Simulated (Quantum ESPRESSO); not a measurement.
# MgTe: deformation potentials from strained cells

What does a small strain do to the gap and valleys of MgTe?

Method: DFT PBEsol, scalar-relativistic, plane waves, PseudoDojo norm-conserving pseudopotentials, in Quantum ESPRESSO 7.5.

### Step 1. The structure

It takes space group P6_3mc (No. 186, hexagonal). The conventional cell has a = 4.520 Å, b = 4.520 Å, c = 7.330 Å, α = 90.00°, β = 90.00°, γ = 120.00°. Nearest to Mg lie 4 Te at 2.74 to 2.82 Å. Nearest to Te lie 4 Mg at 2.74 to 2.82 Å. Farther neighbours and most contacts between anions are not listed.

### Step 2. Ground state

The self-consistent density of the unstrained cell, on which its band runs build.

Contents of scf.in:

```
&CONTROL
  calculation = 'scf'
  prefix      = 'x'
  outdir      = './tmp'
  pseudo_dir  = './pseudo'
  tprnfor     = .true.
  tstress     = .true.
/
&SYSTEM
  ibrav       = 0
  nat         = 4
  ntyp        = 2
  ecutwfc     = 84.0
  occupations = 'fixed'
  nbnd        = 28
/
&ELECTRONS
  conv_thr         = 1.0d-12
  mixing_beta      = 0.7
  electron_maxstep = 100
/
ATOMIC_SPECIES
 Mg     24.3050  Mg.upf
 Te    127.6000  Te.upf
CELL_PARAMETERS angstrom
     4.520000000    0.000000000    0.000000000
    -2.260000000    3.914435000    0.000000000
     0.000000000    0.000000000    7.330000000
ATOMIC_POSITIONS crystal
 Mg     0.333333000   0.666667000   0.000000000
 Mg     0.666667000   0.333333000   0.500000000
 Te     0.333333000   0.666667000   0.385000000
 Te     0.666667000   0.333333000   0.885000000
K_POINTS automatic
 9 9 4 0 0 0
```

Launch:

```bash
OMP_NUM_THREADS=1 mpirun -n 4 pw.x -nk 4 -in scf.in > scf.out
```

Log:

```text
Program PWSCF v.7.5

     This program is part of the open-source Quantum ESPRESSO suite
     for quantum simulation of materials; please cite
         "P. Giannozzi et al., J. Phys.:Condens. Matter 21 395502 (2009);
         "P. Giannozzi et al., J. Phys.:Condens. Matter 29 465901 (2017);
         "P. Giannozzi et al., J. Chem. Phys. 152 154105 (2020);
     in publications or presentations arising from this work. More details at

     Message from routine setup:
[...]
Total force =     0.017597     Total SCF correction =     0.000000

     Computing stress (Cartesian axis) and pressure

          total   stress  (Ry/bohr**3)                   (kbar)     P=       11.50
   0.00010899  -0.00000000  -0.00000000           16.03       -0.00       -0.00
   0.00000000   0.00010899  -0.00000000            0.00       16.03       -0.00
  -0.00000000  -0.00000000   0.00001661           -0.00       -0.00        2.44

     Writing all to output data dir ./tmp/x.save/ :
     XML data file, charge density, pseudopotentials, collected wavefunctions

   JOB DONE.
[key lines of the parts left out:]
!    total energy              =    -656.18123052 Ry
convergence has been achieved in  11 iterations
```

It took 60 s on 4 MPI ranks of Arm Neoverse V2, shared host; peak memory 0.18 GiB; 4 min of CPU time.

This step gave:

* free energy: -8927.8005 eV
* energy per atom: -2231.9501 eV
* volume per atom: 32.42 Å³
* pressure: 1.150 GPa
* gap on the ground-state mesh: 2.423 eV

At this level the gap is 2.42 eV on the k-mesh of the self-consistent run, which can miss the band edges.

### Step 3. Effective masses

The curvature is taken from levels at small steps around each extremum, in 13 directions and at two step lengths.

Contents of bands.in:

```
&CONTROL
  verbosity = 'high'
  calculation = 'bands'
  prefix      = 'x'
  outdir      = './tmp'
  pseudo_dir  = './pseudo'
/
&SYSTEM
  nbnd = 36
  ibrav       = 0
  nat         = 4
  ntyp        = 2
  ecutwfc     = 84.0
  occupations = 'fixed'
/
&ELECTRONS
  diago_full_acc = .true.
  diago_thr_init = 1.0d-9
  conv_thr         = 1.0d-12
  mixing_beta      = 0.7
  electron_maxstep = 100
/
ATOMIC_SPECIES
 Mg     24.3050  Mg.upf
 Te    127.6000  Te.upf
CELL_PARAMETERS angstrom
     4.520000000    0.000000000    0.000000000
    -2.260000000    3.914435000    0.000000000
     0.000000000    0.000000000    7.330000000
ATOMIC_POSITIONS crystal
 Mg     0.333333000   0.666667000   0.000000000
 Mg     0.666667000   0.333333000   0.500000000
 Te     0.333333000   0.666667000   0.385000000
 Te     0.666667000   0.333333000   0.885000000
K_POINTS crystal
 212
   0.000000000  0.000000000  0.000000000 1
   0.005755043 -0.002877521  0.000000000 1
   0.000000000  0.004984013  0.000000000 1
   0.000000000  0.000000000  0.009332846 1
   0.004069430  0.001489515  0.000000000 1
   0.004069430 -0.005558945  0.000000000 1
   0.004069430 -0.002034715  0.006599319 1
   0.004069430 -0.002034715 -0.006599319 1
      [... 204 more points cut here ...]
```

Launch:

```bash
OMP_NUM_THREADS=1 mpirun -n 4 pw.x -nk 4 -in bands.in > bands.out
```

Log:

```text
[banner, memory and clock lines left out]
Program PWSCF v.7.5

     Atomic positions and unit cell read from directory:
     ./tmp/x.save/

     Message from routine setup:
     using ibrav=0 with symmetry is DISCOURAGED, use correct ibrav instead

     G-vector sticks info

     bravais-lattice index     =            0
     lattice parameter (alat)  =       8.5416  a.u.
     unit-cell volume          =     875.2016 (a.u.)^3
     number of atoms/cell      =            4
     number of atomic types    =            2
     number of electrons       =        52.00
[...]
11.0045  12.0568  12.0587  12.8571

          k = 0.0000 0.0058 0.0000 ( 11429 PWs)   bands (ev):

[...]
11.0045  12.0567  12.0588  12.8571

          k = 0.0000 0.0000 0.0058 ( 11429 PWs)   bands (ev):

[...]
11.0034  12.0601  12.0602  12.8543

     [... levels at further points cut ...]
          k = 0.0125-0.0125-0.0125 ( 11425 PWs)   bands (ev):

[...]
-30.3890 -30.3890  -5.6533  -5.0002   1.4123   4.1815   4.1894   4.6832
     4.6951   4.8396   7.2919   7.6991  10.0150  10.0270  10.4469  10.9958
    11.0074  12.0388  12.0567  12.8809

     XML data file, pseudopotentials, collected wavefunctions
```

Run time: 3 min. Hardware: 4 MPI ranks; peak memory 0.11 GiB; 12 min of CPU time.

Numbers from this step:

* gap: 2.424 eV
* least direct gap at the extrema: 2.424 eV

Principal masses from central differences at 0.008 and 0.03 1/Å; none where several bands meet, where no mass tensor could be fitted or where the gap at the point is too small for a parabola; 0.04 and 0.08 1/Å away from Γ, extrapolated to zero step, since the plane-wave count jumps with k. Band extrema:

```csv
band,point,k1,k2,k3,valleys in the zone,degeneracy,E - E_VBM (eV),direct gap there (eV),m1 (m_e),m2 (m_e),m3 (m_e),DOS mass of one valley (m_e),conductivity mass (m_e),non-parabolicity (1/eV)
conduction,Γ,0,0,0,1,1,2.424,2.424,0.153,0.175,0.175,0.168,0.167,-
conduction,"(0,-0.5,0.35)",0,-0.5,0.3524,6,1,2.892,3.692,0.258,0.288,1.2,0.447,0.367,-
conduction,M,0,-0.5,0,3,1,2.949,3.561,0.165,0.986,0.992,0.544,0.371,-
valence,Γ,0,0,0,1,1,0,2.424,0.146,2.14,2.14,0.875,0.385,-
```

The refined gap is 2.424 eV, within a few meV of the value on the ground-state mesh. Spin–orbit coupling is left out, and with these heavy atoms it can move the edges and change the masses.

### Step 4. Ground state of the strained cell: uniform, +1 %

Uniform scaling of the cell gives the volume potentials and the stiffness against it.

The cell differs from the one that the last finished run ended in (a 4.520 → 4.565 Å, b 4.520 → 4.565 Å, c 7.330 → 7.403 Å).

Contents of relax.in:

```
&CONTROL
  calculation   = 'relax'
  prefix        = 'x'
  outdir        = './tmp'
  pseudo_dir    = './pseudo'
  tprnfor       = .true.
  tstress       = .true.
  forc_conv_thr = 1.5d-04
  etot_conv_thr = 1.0d-06
  nstep         = 40
/
&SYSTEM
  ibrav       = 0
  nat         = 4
  ntyp        = 2
  ecutwfc     = 84.0
  occupations = 'fixed'
  nbnd        = 28
/
&ELECTRONS
  conv_thr         = 1.0d-10
  mixing_beta      = 0.7
  electron_maxstep = 100
/
&IONS
/
ATOMIC_SPECIES
 Mg     24.3050  Mg.upf
 Te    127.6000  Te.upf
CELL_PARAMETERS angstrom
     4.565200000    0.000000000    0.000000000
    -2.282600000    3.953579350    0.000000000
     0.000000000    0.000000000    7.403300000
ATOMIC_POSITIONS crystal
 Mg     0.333333000   0.666667000   0.000000000
 Mg     0.666667000   0.333333000   0.500000000
 Te     0.333333000   0.666667000   0.385000000
 Te     0.666667000   0.333333000   0.885000000
K_POINTS automatic
 6 6 4 0 0 0
```

Launch:

```bash
OMP_NUM_THREADS=1 mpirun -n 4 pw.x -nk 4 -in relax.in > relax.out
```

Log:

```text
[banner, memory and clock lines left out]
Program PWSCF v.7.5

     Message from routine setup:
     using ibrav=0 with symmetry is DISCOURAGED, use correct ibrav instead

     G-vector sticks info

     bravais-lattice index     =            0
     lattice parameter (alat)  =       8.6270  a.u.
     unit-cell volume          =     901.7211 (a.u.)^3
     number of atoms/cell      =            4
     number of atomic types    =            2
     number of electrons       =        52.00
[...]
bfgs converged in   7 scf cycles and   6 bfgs steps
     (criteria: energy <  1.0E-06 Ry, force <  1.5E-04 Ry/Bohr)

     End of BFGS Geometry Optimization

     Final energy             =    -656.1830844589 Ry

     File ./tmp/x.bfgs deleted, as requested
Begin final coordinates

ATOMIC_POSITIONS (crystal)
[...]
Te               0.3333330000        0.6666670000        0.3811531363
Te               0.6666670000        0.3333330000        0.8811531363
End final coordinates

     XML data file, charge density, pseudopotentials, collected wavefunctions
[key lines of the parts left out:]
!    total energy              =    -656.18308446 Ry
convergence has been achieved in   6 iterations
```

Elapsed: 3.3 min, on 4 MPI ranks; peak memory 0.18 GiB; 13 min of CPU time.

Step by step:

```csv
step,energy less that of the first step (eV),largest force (eV/Å)
1,0.0000,0.2098
2,-0.0034,0.1804
3,-0.0065,0.1469
4,-0.0099,0.0948
5,-0.0122,0.0127
6,-0.0123,0.0004
7,-0.0123,0.0000
```

The atoms that moved most (Å):

```csv
atom,dx,dy,dz,length
Mg1,0.000,0.000,0.028,0.028
Te3,0.000,0.000,-0.028,0.028
Te4,0.000,0.000,-0.028,0.028
Mg2,0.000,0.000,0.028,0.028
```

From the first step to the last the energy fell by 0.012 eV, and the largest move was 0.028 Å (Mg1 and 3 other atoms alike).

### Step 5. Strained cell: uniform, +1 %

The levels at the band extrema in this cell.

Contents of bands.in:

```
&CONTROL
  verbosity = 'high'
  calculation   = 'bands'
  prefix        = 'x'
  outdir        = './tmp'
  pseudo_dir    = './pseudo'
/
&SYSTEM
  nbnd = 33
  ibrav       = 0
  nat         = 4
  ntyp        = 2
  ecutwfc     = 84.0
  occupations = 'fixed'
/
&ELECTRONS
  diago_full_acc = .true.
  diago_thr_init = 1.0d-9
  conv_thr         = 1.0d-10
  mixing_beta      = 0.7
  electron_maxstep = 100
/
ATOMIC_SPECIES
 Mg     24.3050  Mg.upf
 Te    127.6000  Te.upf
CELL_PARAMETERS angstrom
     4.565200000    0.000000000    0.000000000
    -2.282600000    3.953579350    0.000000000
     0.000000000    0.000000000    7.403300000
ATOMIC_POSITIONS crystal
 Mg     0.333333000   0.666667000   0.003846864
 Mg     0.666667000   0.333333000   0.503846864
 Te     0.333333000   0.666667000   0.381153136
 Te     0.666667000   0.333333000   0.881153136
K_POINTS crystal
 8
   0.000000000  0.000000000  0.000000000 1
   0.500000000  0.500000000 -0.352402049 1
   0.000000000  0.500000000 -0.352402049 1
   0.500000000  0.000000000 -0.352402049 1
   0.500000000  0.500000000  0.000000000 1
   0.000000000  0.500000000  0.000000000 1
   0.500000000  0.000000000  0.000000000 1
   0.000000000  0.000000000  0.000000000 1
```

Launch:

```bash
OMP_NUM_THREADS=1 mpirun -n 4 pw.x -nk 4 -in bands.in > bands.out
```

Log:

```text
[banner, memory and clock lines left out]
Program PWSCF v.7.5

     Atomic positions and unit cell read from directory:
     ./tmp/x.save/

     Message from routine setup:
     using ibrav=0 with symmetry is DISCOURAGED, use correct ibrav instead

     G-vector sticks info

     bravais-lattice index     =            0
     lattice parameter (alat)  =       8.6270  a.u.
     unit-cell volume          =     901.7211 (a.u.)^3
     number of atoms/cell      =            4
     number of atomic types    =            2
     number of electrons       =        52.00
[...]
10.6999

          k = 0.5000 0.8660-0.2173 ( 11690 PWs)   bands (ev):

[...]
12.4116

          k = 0.0000 0.5774-0.2173 ( 11690 PWs)   bands (ev):

[...]
12.4116

          k = 0.5000 0.2887-0.2173 ( 11690 PWs)   bands (ev):

[...]
12.4116

     [... levels at further points cut ...]
          k = 0.0000 0.0000 0.0000 ( 11705 PWs)   bands (ev):

[...]
-30.6636 -30.6636  -5.8404  -5.2217   1.1632   3.9453   3.9454   4.4397
     4.4398   4.4715   6.8396   7.3653   9.7088   9.7088  10.1230  10.6998
    10.6999

     XML data file, pseudopotentials, collected wavefunctions
```

Wall time 7.4 s (4 MPI ranks); peak memory 0.18 GiB.

From the highest filled level of the list; bands 1 to 26 are filled. Levels at the listed points:

```csv
k1,k2,k3,band 24 (eV),band 25 (eV),band 26 (eV),band 27 (eV),band 28 (eV),band 29 (eV)
0,0,0,-0.0317,-0.0317,0,2.368,2.894,5.237
0.5,0.5,-0.3524,-1.085,-0.7395,-0.7326,2.947,3.3,4.398
0,0.5,-0.3524,-1.085,-0.7395,-0.7326,2.947,3.3,4.398
0.5,0,-0.3524,-1.085,-0.7395,-0.7326,2.947,3.3,4.398
0.5,0.5,0,-1.273,-1.035,-0.4697,3.067,3.802,4.199
0,0.5,0,-1.273,-1.035,-0.4696,3.067,3.803,4.199
0.5,0,0,-1.273,-1.035,-0.4696,3.067,3.803,4.199
0,0,0,-0.0317,-0.0317,0,2.368,2.894,5.237
```

### Step 6. Ground state of the strained cell: uniform, -1 %

The same strain reversed: the difference of the two runs gives the linear term.

The cell differs from the one that the last finished run ended in (a 4.565 → 4.475 Å, b 4.565 → 4.475 Å, c 7.403 → 7.257 Å).

Changes to relax.in since step 4:

```diff
@@ -30,5 +30,5 @@
 CELL_PARAMETERS angstrom
-     4.565200000    0.000000000    0.000000000
-    -2.282600000    3.953579350    0.000000000
-     0.000000000    0.000000000    7.403300000
+     4.474800000    0.000000000    0.000000000
+    -2.237400000    3.875290650    0.000000000
+     0.000000000    0.000000000    7.256700000
 ATOMIC_POSITIONS crystal
```

Launch:

```bash
OMP_NUM_THREADS=1 mpirun -n 4 pw.x -nk 4 -in relax.in > relax.out
```

Log:

```text
[banner, memory and clock lines left out]
Program PWSCF v.7.5

     Message from routine setup:
     using ibrav=0 with symmetry is DISCOURAGED, use correct ibrav instead

     G-vector sticks info

     bravais-lattice index     =            0
     lattice parameter (alat)  =       8.4561  a.u.
     unit-cell volume          =     849.2072 (a.u.)^3
     number of atoms/cell      =            4
     number of atomic types    =            2
     number of electrons       =        52.00
[...]
bfgs converged in   6 scf cycles and   5 bfgs steps
     (criteria: energy <  1.0E-06 Ry, force <  1.5E-04 Ry/Bohr)

     End of BFGS Geometry Optimization

     Final energy             =    -656.1789186750 Ry

     File ./tmp/x.bfgs deleted, as requested
Begin final coordinates

ATOMIC_POSITIONS (crystal)
[...]
Te               0.3333330000        0.6666670000        0.3811731183
Te               0.6666670000        0.3333330000        0.8811731183
End final coordinates

     XML data file, charge density, pseudopotentials, collected wavefunctions
[key lines of the parts left out:]
!    total energy              =    -656.17891868 Ry
convergence has been achieved in   5 iterations
```

The job ended after 2.5 min (4 MPI ranks; peak memory 0.18 GiB).

Relaxation path:

```csv
step,energy less that of the first step (eV),largest force (eV/Å)
1,0.0000,0.2432
2,-0.0045,0.2031
3,-0.0084,0.1570
4,-0.0124,0.0842
5,-0.0140,0.0051
6,-0.0140,0.0002
```

The atoms that moved most (Å):

```csv
atom,dx,dy,dz,length
Te3,0.000,0.000,-0.028,0.028
Mg1,0.000,0.000,0.028,0.028
Mg2,0.000,0.000,0.028,0.028
Te4,0.000,0.000,-0.028,0.028
```

The relaxed structure:

```cif
data_structure
_symmetry_space_group_name_H-M 'P 1'
_symmetry_Int_Tables_number 1
_cell_length_a 4.4748
_cell_length_b 4.4748
_cell_length_c 7.2567
_cell_angle_alpha 90.000
_cell_angle_beta 90.000
_cell_angle_gamma 120.000
_cell_volume 125.84
loop_
_atom_site_label
_atom_site_type_symbol
_atom_site_fract_x
_atom_site_fract_y
_atom_site_fract_z
_atom_site_occupancy
Mg1 Mg 0.33333 0.66667 0.00383 1
Mg2 Mg 0.66667 0.33333 0.50383 1
Te3 Te 0.33333 0.66667 0.38117 1
Te4 Te 0.66667 0.33333 0.88117 1
```

The relaxation ends 3.5 meV an atom lower, with a largest force of 1.7e-4 eV/Å.

### Step 7. Strained cell: uniform, -1 %

Changes to bands.in since step 5:

```diff
@@ -26,10 +26,10 @@
 CELL_PARAMETERS angstrom
-     4.565200000    0.000000000    0.000000000
-    -2.282600000    3.953579350    0.000000000
-     0.000000000    0.000000000    7.403300000
+     4.474800000    0.000000000    0.000000000
+    -2.237400000    3.875290650    0.000000000
+     0.000000000    0.000000000    7.256700000
 ATOMIC_POSITIONS crystal
- Mg     0.333333000   0.666667000   0.003846864
- Mg     0.666667000   0.333333000   0.503846864
- Te     0.333333000   0.666667000   0.381153136
- Te     0.666667000   0.333333000   0.881153136
+ Mg     0.333333000   0.666667000   0.003826882
+ Mg     0.666667000   0.333333000   0.503826882
+ Te     0.333333000   0.666667000   0.381173118
+ Te     0.666667000   0.333333000   0.881173118
 K_POINTS crystal
```

Launch:

```bash
OMP_NUM_THREADS=1 mpirun -n 4 pw.x -nk 4 -in bands.in > bands.out
```

Log:

```text
[banner, memory and clock lines left out]
Program PWSCF v.7.5

     Atomic positions and unit cell read from directory:
     ./tmp/x.save/

     Message from routine setup:
     using ibrav=0 with symmetry is DISCOURAGED, use correct ibrav instead

     G-vector sticks info

     bravais-lattice index     =            0
     lattice parameter (alat)  =       8.4561  a.u.
     unit-cell volume          =     849.2072 (a.u.)^3
     number of atoms/cell      =            4
     number of atomic types    =            2
     number of electrons       =        52.00
[...]
11.4146

          k = 0.5000 0.8660-0.2173 ( 11054 PWs)   bands (ev):

[...]
13.2142

          k = 0.0000 0.5774-0.2173 ( 11054 PWs)   bands (ev):

[...]
13.2142

          k = 0.5000 0.2887-0.2173 ( 11054 PWs)   bands (ev):

[...]
13.2142

     [... levels at further points cut ...]
          k = 0.0000 0.0000 0.0000 ( 11153 PWs)   bands (ev):

[...]
-30.1026 -30.1026  -5.4585  -4.7477   1.5338   4.5103   4.5104   5.0439
     5.0439   5.0790   7.7166   8.0963  10.3778  10.3779  10.8207  11.4145
    11.4146

     XML data file, pseudopotentials, collected wavefunctions
```

The job ended after 6.4 s (4 MPI ranks; peak memory 0.18 GiB; 25 s of CPU time).

From the highest filled level of the list; bands 1 to 26 are filled. Levels at the listed points:

```csv
k1,k2,k3,band 24 (eV),band 25 (eV),band 26 (eV),band 27 (eV),band 28 (eV),band 29 (eV)
0,0,0,-0.0351,-0.0351,0,2.638,3.017,5.299
0.5,0.5,-0.3524,-1.178,-0.8037,-0.7949,2.958,3.307,4.452
0,0.5,-0.3524,-1.178,-0.8037,-0.7949,2.958,3.307,4.452
0.5,0,-0.3524,-1.178,-0.8037,-0.7949,2.958,3.307,4.452
0.5,0.5,0,-1.38,-1.138,-0.5065,3.039,3.871,4.272
0,0.5,0,-1.38,-1.139,-0.5064,3.039,3.871,4.273
0.5,0,0,-1.38,-1.139,-0.5064,3.039,3.871,4.273
0,0,0,-0.0351,-0.0351,0,2.638,3.017,5.299
```

### Step 8. Ground state of the strained cell: along x, +1 %

A stretch along x gives the potentials and stresses for that axis.

The cell differs from the one that the last finished run ended in (a 4.475 → 4.565 Å, b 4.475 → 4.531 Å, c 7.257 → 7.330 Å, γ 120.0 → 120.2°).

Changes to relax.in since step 6:

```diff
@@ -30,5 +30,5 @@
 CELL_PARAMETERS angstrom
-     4.474800000    0.000000000    0.000000000
-    -2.237400000    3.875290650    0.000000000
-     0.000000000    0.000000000    7.256700000
+     4.565200000    0.000000000    0.000000000
+    -2.282600000    3.914435000    0.000000000
+     0.000000000    0.000000000    7.330000000
 ATOMIC_POSITIONS crystal
```

Launch:

```bash
OMP_NUM_THREADS=1 mpirun -n 4 pw.x -nk 4 -in relax.in > relax.out
```

Log:

```text
[banner, memory and clock lines left out]
Program PWSCF v.7.5

     Message from routine setup:
     using ibrav=0 with symmetry is DISCOURAGED, use correct ibrav instead

     G-vector sticks info

     bravais-lattice index     =            0
     lattice parameter (alat)  =       8.6270  a.u.
     unit-cell volume          =     883.9536 (a.u.)^3
     number of atoms/cell      =            4
     number of atomic types    =            2
     number of electrons       =        52.00
[...]
bfgs converged in   7 scf cycles and   6 bfgs steps
     (criteria: energy <  1.0E-06 Ry, force <  1.5E-04 Ry/Bohr)

     End of BFGS Geometry Optimization

     Final energy             =    -656.1825813626 Ry

     File ./tmp/x.bfgs deleted, as requested
Begin final coordinates

ATOMIC_POSITIONS (crystal)
[...]
Te               0.3324951922        0.6649913843        0.3817286031
Te               0.6675048078        0.3350086157        0.8817286031
End final coordinates

     XML data file, charge density, pseudopotentials, collected wavefunctions
[key lines of the parts left out:]
!    total energy              =    -656.18258136 Ry
convergence has been achieved in   4 iterations
```

Elapsed: 4.9 min, on 4 MPI ranks; peak memory 0.19 GiB; 20 min of CPU time.

The steps of the relaxation:

```csv
step,energy less that of the first step (eV),largest force (eV/Å)
1,0.0000,0.2008
2,-0.0030,0.1692
3,-0.0058,0.1338
4,-0.0087,0.0790
5,-0.0102,0.0067
6,-0.0102,0.0048
7,-0.0102,0.0037
```

The atoms that moved most (Å):

```csv
atom,dx,dy,dz,length
Te4,0.000,0.007,-0.024,0.025
Te3,0.000,-0.007,-0.024,0.025
Mg2,0.000,0.006,0.024,0.025
Mg1,0.000,-0.006,0.024,0.025
```

The relaxation ends 2.5 meV an atom lower, with a largest force of 0.0037 eV/Å.

(Continued in part 2 of 3.)

[Launcher and loader lines and one remark on files are left out of these logs.]

[Logs are printed without paths, hosts, clocks, repeated set-up lines and the standing remarks that a program may print on its own settings, such as how far it seeks lower states.]

[Hosts, paths, dates, database ids (printed as entryN), source tags and the programs' standing remarks are cut or masked in the printed files.]
